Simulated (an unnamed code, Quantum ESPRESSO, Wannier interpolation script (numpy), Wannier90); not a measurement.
# Berry curvature and Hall response of CrTe2, part 3 of 3

Wanted: a Wannier model of CrTe2 with spin–orbit coupling, checked against the run, and its Hall response.

Quantum ESPRESSO and Wannier90; PBE with U = 3.5 eV on Cr, plane waves, spinors with spin–orbit coupling; Wannier interpolation.

So far. Step 2 (SCF on spinors): The run ends ferromagnetic, in the typed pattern.

### 10. Spin Hall conductivity by postw90

Level of this step: PBE+U plane-wave DFT on spinors with spin-orbit coupling, PseudoDojo norm-conserving fully relativistic potentials; Wannier interpolation, rigid bands, intrinsic parts; majority spin along the axis (Wannier90).

postw90 gives one component by its own formula, as a check of size and sign.

w.win

```
(the same file with)
berry = true
berry_task = shc
shc_method = qiao
berry_kmesh = 24 24 18
shc_alpha = 1
shc_beta = 2
shc_gamma = 3
kubo_adpt_smr = false
kubo_smr_fixed_en_width = 0.1
fermi_energy_min = 8.8807
fermi_energy_max = 10.8807
fermi_energy_step = 0.1
```

Launch:

```console
> OMP_NUM_THREADS=1 mpirun -n 4 postw90.x w > shc.out
```

The log of the run:

```text
[excerpt: banners, tables of k-points and intermediate centres left out]
                                    SYSTEM
                                    ------
                              Lattice Vectors (Ang)
                    a_1     3.863260   0.000000   0.000000
                    a_2    -1.931630   3.345681   0.000000
                    a_3     0.000000   0.000000   6.199553
                   Unit Cell Volume:      80.13068  (Ang^3)
                        Reciprocal-Space Vectors (Ang^-1)
                    b_1     1.626395   0.938999  -0.000000
                    b_2     0.000000   1.877999   0.000000
                    b_3     0.000000  -0.000000   1.013490
 *----------------------------------------------------------------------------*
 |   Site       Fractional Coordinate          Cartesian Coordinate (Ang)     |
 +----------------------------------------------------------------------------+
 | cr   1   0.00000   0.00000   0.50000   |    0.00000   0.00000   3.09978    |
 | te   1   0.33333   0.66667   0.25212   |   -0.00000   2.23045   1.56306    |
 | te   2   0.66667   0.33333   0.74788   |    1.93163   1.11523   4.63649    |
 *----------------------------------------------------------------------------*
 *-------------------------------- POSTW90 -----------------------------------*
 |  Number of Wannier Functions               :                28             |
 |  Number of electrons per state             :                 1             |
 |  Scissor shift applied to conduction bands :             0.000             |
 |  Number of valence bands                   :       not defined             |
 |  Fermi energy     :      21 steps from    8.881 to   10.881 eV             |
 |  Output verbosity (1=low, 5=high)          :                 1             |
[... cut ...]
 +----------------------------------------------------------------------------+
 | Completeness relation is fully satisfied [Eq. (B1), PRB 56, 12847 (1997)]  |
 +----------------------------------------------------------------------------+
 |                  b_k Vectors (Ang^-1) and Weights (Ang^2)                  |
 |                  ----------------------------------------                  |
 |            No.         b_k(x)      b_k(y)      b_k(z)        w_b           |
 |            ---        --------------------------------     --------        |
 +----------------------------------------------------------------------------+
 |                           b_k Directions (Ang^-1)                          |
 |                           -----------------------                          |
 |            No.           x           y           z                         |
 |            ---        --------------------------------                     |
 +----------------------------------------------------------------------------+
 Reading restart information from file w.chk :
 written on   at 20:29:35 ... done
 Reading overlaps from w.mmn in get_AA_R
 Reading spin matrices from w.spn in get_SS_R : Created
 Reading spin matrices from w.spn in get_SHC_R : Created
 Reading overlaps from w.mmn in get_SHC_R
 Properties calculated in module  b e r r y
   * Spin Hall Conductivity
     Qiao's SHC (Phys.Rev.B 98.214402)
     Fermi energy scan
 Calculation started
   k-points       wall      diff
 Interpolation grid: 24 24 18
 Using fixed smearing
       fixed smearing width    0.100 eV
 Output data files related to Spin Hall conductivity:
   * w-shc-fermiscan.dat
 All done: postw90 exiting
```

T = 0 K, mesh [24, 24, 18]. Table of spin Hall conductivity, z:xy by shift of the Fermi energy, zero at the Fermi energy typed for the model:

```
shift of the Fermi energy (eV)  spin Hall conductivity, z:xy ((hbar/e) S/cm)
                        -1.000                                           615
                        -0.900                                           484
                        -0.800                                           352
                        -0.700                                           326
                        -0.600                                           398
                        -0.500                                           364
                        -0.400                                           362
                        -0.300                                           315
                        -0.200                                           332
                        -0.100                                           298
                         0.000                                           325
                         0.100                                           335
                         0.200                                           304
                         0.300                                           278
                         0.400                                           317
                         0.500                                           243
                         0.600                                           210
                         0.700                                           231
                         0.800                                           196
                         0.900                                           235
                         1.000                                           209
```

The scan is centred on the Fermi energy typed for the model. At zero temperature and on this coarse mesh it is a rough check.

### 11. What came out

```yaml
hall_conductivities: none obtained
```

In words: No Hall value is taken from this chain: the model missed its limits, as told above.

[Logs and program files are shortened in this print: banners, set-up blocks, solver, clock and traceback lines can be left out without a mark of their own.]

[Logs are printed without paths, hosts, clocks, repeated set-up lines and the standing remarks that a program may print on its own settings, such as how far it seeks lower states.]

[Hosts, paths, dates, database ids (printed as entryN), source tags and the programs' standing remarks are cut or masked in the printed files.]

[Where a cell is said to come from a database of computed structures, the database is the Materials Project.]

[Lattice constants of own cells that a recipe calls measured were typed without a cited source.]

[This study's Quantum ESPRESSO runs used version 7.5.]
